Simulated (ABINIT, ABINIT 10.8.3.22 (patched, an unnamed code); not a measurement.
## WN2 (P-6m2): G0W0 on several meshes in ABINIT

Wanted: mesh dependence and cost of G0W0 for WN2 (P-6m2).

Main program and level: ABINIT 10.8.3.22 (patched build); LDA and many-body steps on it, plane waves.

### Step 1. Set-up

The structure is hexagonal, space group P-6m2 (No. 187). Conventional cell: a = 2.916 Å, b = 2.916 Å, c = 3.901 Å, α = 90.00°, β = 90.00°, γ = 120.00°. W has 6 N at 2.09 Å nearest. Nearest to N lie 1 N at 1.42 Å and 3 W at 2.09 Å. Farther neighbours and most contacts between anions are not listed.

Coordinates:

```cif
data_structure
_symmetry_space_group_name_H-M 'P 1'
_symmetry_Int_Tables_number 1
_cell_length_a 2.9164
_cell_length_b 2.9164
_cell_length_c 3.9011
_cell_angle_alpha 90.000
_cell_angle_beta 90.000
_cell_angle_gamma 120.000
_cell_volume 28.74
loop_
_atom_site_label
_atom_site_type_symbol
_atom_site_fract_x
_atom_site_fract_y
_atom_site_fract_z
_atom_site_occupancy
W1 W 0.66667 0.33333 0.50000 1
N2 N 0.00000 0.00000 0.81825 1
N3 N 0.00000 0.00000 0.18175 1
```

The cell and positions are those that the Materials Project relaxed with its own functionals (PBE, PBE+U or r2SCAN), kept fixed. Spin-orbit coupling is left out unless a step names it.

### Step 2. Empty states on the mesh, 3×3×4 mesh, 62 bands

This step: ABINIT 10.8.3.22 (patched build); DFT, LDA, plane waves, norm-conserving pseudopotentials.

The sums over transitions need many empty states on a uniform mesh; this step solves for them.

File run.abi:

```
acell 3*1.0 Angstrom
rprim 
  2.916411721865 -0.000000000017 0.000000000000
  -1.458205860918 2.525686639039 0.000000000000
  0.000000000000 0.000000000000 3.901108730000
ntypat 2
znucl 74 7
natom 3
typat 1 2 2
xred 
  0.666666666667 0.333333333333 0.500000000000
  0.000000000000 -0.000000000000 0.818249040000
  0.000000000000 -0.000000000000 0.181750960000
pp_dirpath "pseudos"
pseudos "W.upf, N.upf"
ecut 36
ngkpt 3 3 4
nshiftk 1
shiftk 0 0 0
kptopt 1
chksymbreak 0
iscf -2
irdden 1
istwfk *1
nband 62
nbdbuf 4
tolwfr 1e-09
nstep 60
prtvol 0
indata_prefix "in"
outdata_prefix "out"
tmpdata_prefix "tmp"
```

Started as:

```bash
> abinit run.abi > log
```

Numbers of over 12 decimals in the logs are rounded to 6 here.

What it wrote:

```text
.Version 10.8.3.22 of ABINIT. v10.8.2 released Aug 2026.

 Symmetries : space group P-6 m 2 (#187); Bravais hP (primitive hexag.)
[... echo of the input left out ...]
== DATASET  1 ==================================================================
-   mpi_nproc: 1, omp_nthreads: -1 (-1 if OMP is not activated)

--- !DatasetInfo
iteration_state: {dtset: 1, }
dimensions: {natom: 3, nkpt: 9, mband: 62, nsppol: 1, nspinor: 1, nspden: 1, mpw: 2041, }
cutoff_energies: {ecut:  36.0, pawecutdg:  -1.0, }
[...]
2.24477    2.28406    2.28406    2.40313    2.40313    2.46566    2.64390    2.64390
   2.65991    2.65991    2.67471    2.72413    2.74782    2.74782    2.74924    2.81685
   2.84790    2.93469    2.97208    2.99580    2.99580    3.05238
 prteigrs : prtvol=0 or 1, do not print more k-points.

== END DATASET(S) ==============================================================
================================================================================

 -outvars: echo values of variables after computation  --------
            nband          62
             nkpt           9
          spgroup         187
 [... the other variables as echoed above ...]

 Calculation completed.
```

Wall time 26 s (1 MPI rank of Arm Neoverse V1, shared host); peak memory 0.07 GiB.

This step gave:

```
gap                                                           : 1.260 eV
k of the valence top                                          : 0.3333, 0.3333, 0.5
k of the conduction bottom                                    : 0.3333, 0.3333, 0
least direct gap                                              : 1.652 eV
k points computed                                             : 9
lowest point of the top converged band, above the valence top : 63.8129 eV
```

On this mesh the gap is 1.260 eV.

The density comes from a self-consistent run that is not shown.

### Step 3. Screening, 3×3×4 mesh, 31 bands, screening to 114.3 eV

The RPA dielectric matrix is built and inverted for each q.

This step: RPA screening on LDA, plane waves, norm-conserving pseudopotentials.

Changes to run.abi since step 2:

```diff
@@ -21,10 +21,11 @@
 chksymbreak 0
-iscf -2
-irdden 1
 istwfk *1
-nband 62
-nbdbuf 4
-tolwfr 1e-09
-nstep 60
-prtvol 0
+occopt 1
+irdwfk 1
+optdriver 3
+nband 31
+ecuteps 4.2
+inclvkb 2
+awtr 1
+symchi 1
 indata_prefix "in"
```

Started as:

```bash
> abinit run.abi > log
```

What it wrote:

```text
.Version 10.8.3.22 of ABINIT. v10.8.2 released Aug 2026.

 Symmetries : space group P-6 m 2 (#187); Bravais hP (primitive hexag.)
[... echo of the input left out ...]
== DATASET  1 ==================================================================
-   mpi_nproc: 1, omp_nthreads: -1 (-1 if OMP is not activated)

--- !DatasetInfo
iteration_state: {dtset: 1, }
dimensions: {natom: 3, nkpt: 9, mband: 31, nsppol: 1, nspinor: 1, nspden: 1, mpw: 2041, }
cutoff_energies: {ecut:  36.0, pawecutdg:  -1.0, }
electrons: {nelect:   2.40000000E+01, charge:   0.00000000E+00, occopt:   1.00000000E+00, tsmear:   1.00000000E-02, }

 SCREENING: Calculation of the susceptibility and dielectric matrices

 Based on a program developped by R.W. Godby, V. Olevano, G. Onida, and L. Reining.
 Incorporated in ABINIT by V. Olevano, G.-M. Rignanese, and M. Torrent.
.Using double precision arithmetic ; gwpc =  8

[... cell and pseudopotentials left out ...]
--------------------------------------------------------------------------------

 ==== K-mesh for the wavefunctions ====
 Number of points in the irreducible wedge :     9
[... list of points left out ...]
 Together with 12 symmetry operations and time-reversal symmetry
 yields    36 points in the full Brillouin Zone.

 ==== Q-mesh for the screening function ====
 Number of points in the irreducible wedge :     9
[... list of points left out ...]
 Together with 12 symmetry operations and time-reversal symmetry
 yields    36 points in the full Brillouin Zone.

 setmesh: FFT mesh size selected  =    18x   18x   27
          total number of points  =         8748

 vcoul_init : cutoff-mode = AUXILIARY_FUNCTION
 q-points for optical limit:   1
     1)      0.000010    0.000020    0.000030

- screening: taking advantage of time-reversal symmetry
- Maximum band index for partially occupied states nbvw = 12
- Remaining bands to be divided among processors   nbcw = 19
- Number of bands treated by each node ~19

 Number of electrons calculated from density =   24.0000; Expected =   24.0000
 average of density, n =  0.123765
 r_s =    1.2448
 omega_plasma =   33.9355 [eV]

 calculating chi0 at frequencies [eV] :
  1    0.000000E+00    0.000000E+00
  2    0.000000E+00    3.393554E+01

--------------------------------------------------------------------------------
  q-point number  1        q = ( 0.000000, 0.000000, 0.000000) [r.l.u.]
--------------------------------------------------------------------------------
[... chi0 elements left out ...]
 For q-point:  0.000010 0.000020 0.000030
  dielectric constant =  17.0061
  dielectric constant without local fields =  18.5633

  Average fulfillment of the sum rule on Im[epsilon] for q-point    1 :     38.05  [%]
[... wings left out ...]
  q-point number  2        q = ( 0.333333, 0.000000, 0.000000) [r.l.u.]
--------------------------------------------------------------------------------
[... chi0 elements left out ...]
  Average fulfillment of the sum rule on Im[epsilon] for q-point    2 :     57.15  [%]

 [... 7 further q-points ...]
```

It took 8.2 s on 1 MPI rank; peak memory 0.12 GiB.

Numbers from this step:

```yaml
eps_infinity_with_local_fields_on_this_mesh_along_the_program_s_q_direction: 17.01
the_same_without_local_fields: 18.56
plasma_frequency: 33.94 eV
plane_waves_in_the_screening_matrix: 97
```

Local fields lower ε∞ by 8 %. On a Γ-centred mesh this coarse the value itself is usually too large, while a short band sum pulls it down.

### Step 4. 3×3×4

The self-energy is evaluated for the states that the input lists, and the levels follow from it, in one-shot runs by the linearised quasiparticle equation.

This step: G0W0 on LDA, plane waves, norm-conserving pseudopotentials.

Changes to run.abi since step 3:

```diff
@@ -24,8 +24,19 @@
 irdwfk 1
-optdriver 3
+optdriver 4
 nband 31
+gwcalctyp 0
+ecutsigx 36
+symsigma 1
+nkptgw 3
+kptgw 
+  0.3333333333 0.3333333333 0.5000000000
+  0.3333333333 0.3333333333 0.0000000000
+  0.0000000000 0.0000000000 0.0000000000
+bdgw 
+  11 14
+  11 14
+  10 14
 ecuteps 4.2
-inclvkb 2
-awtr 1
-symchi 1
+irdscr 1
+ppmodel 1
 indata_prefix "in"
```

Started as:

```bash
> abinit run.abi > log
```

What it wrote:

```text
.Version 10.8.3.22 of ABINIT. v10.8.2 released Aug 2026.

 Symmetries : space group P-6 m 2 (#187); Bravais hP (primitive hexag.)
[... echo of the input left out ...]
== DATASET  1 ==================================================================
-   mpi_nproc: 1, omp_nthreads: -1 (-1 if OMP is not activated)

--- !DatasetInfo
iteration_state: {dtset: 1, }
dimensions: {natom: 3, nkpt: 9, mband: 31, nsppol: 1, nspinor: 1, nspden: 1, mpw: 2041, }
cutoff_energies: {ecut:  36.0, pawecutdg:  -1.0, }
electrons: {nelect:   2.40000000E+01, charge:   0.00000000E+00, occopt:   1.00000000E+00, tsmear:   1.00000000E-02, }

 SIGMA: Calculation of the GW corrections

 Based on a program developped by R.W. Godby, V. Olevano, G. Onida, and L. Reining.
 Incorporated in ABINIT by V. Olevano, G.-M. Rignanese, and M. Torrent.
.Using double precision arithmetic ; gwpc =  8

[... cell and pseudopotentials left out ...]
--------------------------------------------------------------------------------

 ==== K-mesh for the wavefunctions ====
 Number of points in the irreducible wedge :     9
[... list of points left out ...]
 Together with 12 symmetry operations and time-reversal symmetry
 yields    36 points in the full Brillouin Zone.

 ==== Q-mesh for screening function ====
 Number of points in the irreducible wedge :     9
[... list of points left out ...]
 Together with 12 symmetry operations and time-reversal symmetry
 yields    36 points in the full Brillouin Zone.

 vcoul_init : cutoff-mode = AUXILIARY_FUNCTION
 q-points for optical limit:   1
     1)      0.000010    0.000020    0.000030
 setmesh: FFT mesh size selected  =    25x   25x   40
          total number of points  =        25000

 Number of electrons calculated from density =   24.0000; Expected =   24.0000
 average of density, n =  0.123765
 r_s =    1.2448
 omega_plasma =   33.9355 [eV]

 === KS Band Gaps ===
  >>>> For spin  1
   Minimum direct gap =   1.6519 [eV], located at k-point      :   0.3333  0.3333  0.5000
   Fundamental gap    =   1.2604 [eV], Top of valence bands at :   0.3333  0.3333  0.5000
                                       Bottom of conduction at :   0.3333  0.3333  0.0000
 SIGMA fundamental parameters:
 PLASMON POLE MODEL  1
 number of plane-waves for SigmaX                 2041
 number of plane-waves for SigmaC and W             97
 number of plane-waves for wavefunctions          2041
 number of bands                                    31
 number of independent spin polarizations            1
 number of spinorial components                      1
 number of k-points in IBZ                           9
 number of q-points in IBZ                           9
 number of symmetry operations                      12
 number of k-points in BZ                           36
 number of q-points in BZ                           36
 number of frequencies for dSigma/dE                 9
 frequency step for dSigma/dE [eV]                0.25
 number of omega for Sigma on real axis              0
 max omega for Sigma on real axis  [eV]           0.00
 zcut for avoiding poles [eV]                     0.10

 EPSILON^-1 parameters (SCR file):
 dimension of the eps^-1 matrix on file             97
 dimension of the eps^-1 matrix used                97
 number of plane-waves for wavefunctions          2041
 number of bands                                    31
 number of q-points in IBZ                           9
 number of frequencies                               2
 number of real frequencies                          1
 number of imag frequencies                          1

 matrix elements of self-energy operator (all in [eV])

 Perturbative Calculation

--- !SelfEnergy_ee
iteration_state: {dtset: 1, }
kpoint     : [   0.333,    0.333,    0.500, ]
spin       : 1
KS_gap     :    1.652
QP_gap     :    2.063
Delta_QP_KS:    0.411
data: !SigmaeeData |
     Band     E0 <VxcDFT>   SigX SigC(E0)      Z dSigC/dE  Sig(E)    E-E0       E
       11  10.580 -15.275 -17.954   3.368   0.812  -0.232 -14.716   0.559  11.139
       12  14.224 -17.990 -18.782   2.222   0.810  -0.234 -16.832   1.158  15.382
       13  15.875 -17.786 -12.303  -3.559   0.816  -0.226 -16.217   1.569  17.445
       14  16.050 -17.592 -12.518  -2.988   0.819  -0.221 -15.884   1.708  17.759

--- !SelfEnergy_ee
iteration_state: {dtset: 1, }
kpoint     : [   0.333,    0.333,    0.000, ]
spin       : 1
KS_gap     :    2.046
QP_gap     :    2.841
Delta_QP_KS:    0.796
data: !SigmaeeData |
     Band     E0 <VxcDFT>   SigX SigC(E0)      Z dSigC/dE  Sig(E)    E-E0       E
       11  12.821 -16.371 -17.254   2.115   0.819  -0.221 -15.362   1.009  13.830
       12  13.438 -17.775 -20.404   3.698   0.800  -0.250 -16.920   0.855  14.293
[...]
--- !SelfEnergy_ee
iteration_state: {dtset: 1, }
kpoint     : [   0.000,    0.000,    0.000, ]
spin       : 1
KS_gap     :    2.511
QP_gap     :    3.170
Delta_QP_KS:    0.659
data: !SigmaeeData |
     Band     E0 <VxcDFT>   SigX SigC(E0)      Z dSigC/dE  Sig(E)    E-E0       E
[...]
12  13.045 -16.557 -17.248   1.988   0.819  -0.220 -15.494   1.063  14.108
       13  15.556 -17.597 -12.717  -2.771   0.817  -0.225 -15.875   1.722  17.278
       14  15.556 -17.597 -12.717  -2.771   0.817  -0.225 -15.875   1.722  17.278

== END DATASET(S) ==============================================================
================================================================================

 -outvars: echo values of variables after computation  --------
           etotal      0.0000000000E+00
            nband          31
             nkpt           9
          spgroup         187
 [... the other variables as echoed above ...]

 Calculation completed.
```

Elapsed: 4.9 s, on 1 MPI rank; peak memory 0.13 GiB.

This step gave:

* G0W0 gap on the points computed: 1.753 eV
* starting gap on the mesh: 1.260 eV
* k of the valence top: 0.3333, 0.3333, 0.5
* k of the conduction bottom: 0.3333, 0.3333, 0
* Z at the valence top: 0.81
* Z at the conduction bottom: 0.819
* least direct G0W0 gap on the computed points: 2.063 eV

The gap on the mesh goes from 1.26 eV to 1.75 eV, a correction of +0.49 eV.

### Step 5. Empty states on the mesh, 3×3×2 mesh, 35 bands

This step: DFT, LDA, plane waves, norm-conserving pseudopotentials.

File run.abi:

```
acell 3*1.0 Angstrom
rprim 
  2.916411721865 -0.000000000017 0.000000000000
  -1.458205860918 2.525686639039 0.000000000000
  0.000000000000 0.000000000000 3.901108730000
ntypat 2
znucl 74 7
natom 3
typat 1 2 2
xred 
  0.666666666667 0.333333333333 0.500000000000
  0.000000000000 -0.000000000000 0.818249040000
  0.000000000000 -0.000000000000 0.181750960000
pp_dirpath "pseudos"
pseudos "W.upf, N.upf"
ecut 36
ngkpt 3 3 2
nshiftk 1
shiftk 0 0 0
kptopt 1
chksymbreak 0
iscf -2
irdden 1
istwfk *1
nband 35
nbdbuf 4
tolwfr 1e-09
nstep 60
prtvol 0
indata_prefix "in"
outdata_prefix "out"
tmpdata_prefix "tmp"
```

Started as:

```bash
> abinit run.abi > log
```

What it wrote:

```text
.Version 10.8.3.22 of ABINIT. v10.8.2 released Aug 2026.

 Symmetries : space group P-6 m 2 (#187); Bravais hP (primitive hexag.)
[... echo of the input left out ...]
== DATASET  1 ==================================================================
-   mpi_nproc: 1, omp_nthreads: -1 (-1 if OMP is not activated)

--- !DatasetInfo
iteration_state: {dtset: 1, }
dimensions: {natom: 3, nkpt: 6, mband: 35, nsppol: 1, nspinor: 1, nspden: 1, mpw: 2041, }
cutoff_energies: {ecut:  36.0, pawecutdg:  -1.0, }
[...]
0.67890    0.83292    1.04649    1.05208    1.10073    1.10073    1.18769    1.41027
   1.45126    1.48976    1.48976    1.58360    1.58360    1.72212    1.72212    1.84816
   1.87715    1.88001    1.89690
 prteigrs : prtvol=0 or 1, do not print more k-points.

== END DATASET(S) ==============================================================
================================================================================

 -outvars: echo values of variables after computation  --------
            nband          35
             nkpt           6
          spgroup         187
 [... the other variables as echoed above ...]

 Calculation completed.
```

The job ended after 8.8 s (1 MPI rank; peak memory 0.06 GiB).

Numbers from this step:

- gap: 1.260 eV
- k of the valence top: 0.3333, 0.3333, 0.5
- k of the conduction bottom: 0.3333, 0.3333, 0
- least direct gap: 1.652 eV
- k points computed: 6
- lowest point of the top converged band, above the valence top: 31.75 eV

On this mesh the gap is 1.260 eV.

### Step 6. Screening, 3×3×2 mesh, 31 bands, screening to 114.3 eV

This step: RPA screening on LDA, plane waves, norm-conserving pseudopotentials.

Changes to run.abi since step 5:

```diff
@@ -21,10 +21,11 @@
 chksymbreak 0
-iscf -2
-irdden 1
 istwfk *1
-nband 35
-nbdbuf 4
-tolwfr 1e-09
-nstep 60
-prtvol 0
+occopt 1
+irdwfk 1
+optdriver 3
+nband 31
+ecuteps 4.2
+inclvkb 2
+awtr 1
+symchi 1
 indata_prefix "in"
```

Started as:

```bash
> abinit run.abi > log
```

What it wrote:

```text
.Version 10.8.3.22 of ABINIT. v10.8.2 released Aug 2026.

 Symmetries : space group P-6 m 2 (#187); Bravais hP (primitive hexag.)
[... echo of the input left out ...]
== DATASET  1 ==================================================================
-   mpi_nproc: 1, omp_nthreads: -1 (-1 if OMP is not activated)

--- !DatasetInfo
iteration_state: {dtset: 1, }
dimensions: {natom: 3, nkpt: 6, mband: 31, nsppol: 1, nspinor: 1, nspden: 1, mpw: 2041, }
cutoff_energies: {ecut:  36.0, pawecutdg:  -1.0, }
electrons: {nelect:   2.40000000E+01, charge:   0.00000000E+00, occopt:   1.00000000E+00, tsmear:   1.00000000E-02, }

 SCREENING: Calculation of the susceptibility and dielectric matrices

 Based on a program developped by R.W. Godby, V. Olevano, G. Onida, and L. Reining.
 Incorporated in ABINIT by V. Olevano, G.-M. Rignanese, and M. Torrent.
.Using double precision arithmetic ; gwpc =  8

[... cell and pseudopotentials left out ...]
--------------------------------------------------------------------------------

 ==== K-mesh for the wavefunctions ====
 Number of points in the irreducible wedge :     6
[... list of points left out ...]
 Together with 12 symmetry operations and time-reversal symmetry
 yields    18 points in the full Brillouin Zone.

 ==== Q-mesh for the screening function ====
 Number of points in the irreducible wedge :     6
[... list of points left out ...]
 Together with 12 symmetry operations and time-reversal symmetry
 yields    18 points in the full Brillouin Zone.

 setmesh: FFT mesh size selected  =    18x   18x   27
          total number of points  =         8748

 vcoul_init : cutoff-mode = AUXILIARY_FUNCTION
 q-points for optical limit:   1
     1)      0.000010    0.000020    0.000030

- screening: taking advantage of time-reversal symmetry
- Maximum band index for partially occupied states nbvw = 12
- Remaining bands to be divided among processors   nbcw = 19
- Number of bands treated by each node ~19

 Number of electrons calculated from density =   24.0000; Expected =   24.0000
 average of density, n =  0.123765
 r_s =    1.2448
 omega_plasma =   33.9355 [eV]

 calculating chi0 at frequencies [eV] :
  1    0.000000E+00    0.000000E+00
  2    0.000000E+00    3.393554E+01

--------------------------------------------------------------------------------
  q-point number  1        q = ( 0.000000, 0.000000, 0.000000) [r.l.u.]
--------------------------------------------------------------------------------
[... chi0 elements left out ...]
 For q-point:  0.000010 0.000020 0.000030
  dielectric constant =  19.0651
  dielectric constant without local fields =  20.9132

  Average fulfillment of the sum rule on Im[epsilon] for q-point    1 :     37.86  [%]
[... wings left out ...]
  q-point number  2        q = ( 0.333333, 0.000000, 0.000000) [r.l.u.]
--------------------------------------------------------------------------------
[... chi0 elements left out ...]
  Average fulfillment of the sum rule on Im[epsilon] for q-point    2 :     57.18  [%]

 [... 4 further q-points ...]
```

Run time: 4.8 s. Hardware: 1 MPI rank; peak memory 0.1 GiB.

Numbers from this step:

```
ε∞ with local fields, on this mesh, along the program's q direction : 19.07
the same without local fields                                       : 20.91
plasma frequency                                                    : 33.94 eV
plane waves in the screening matrix                                 : 97
```

(Continued in part 2 of 2.)

[Paths, hosts, dates, memory and timing lines, banners, echoed tables and standing remarks are left out of the program output.]

[Logs are printed without paths, hosts, clocks, repeated set-up lines and the standing remarks that a program may print on its own settings, such as how far it seeks lower states.]

[Runs of the session that timed out or met a known fault of the program may be left out.]

[Hosts, paths, dates, database ids (printed as entryN), source tags and the programs' standing remarks are cut or masked in the printed files.]

[G0W0 gaps are taken among the corrected bands and points alone; a level outside them can change the order at an edge.]

[Where the unnamed code stands beside ABINIT at settings called matched, ABINIT's density can come from a denser mesh and the files from another edition; pairs whose starting gaps differed by over 0.03 eV were left out, so agreement reads better than it is.]
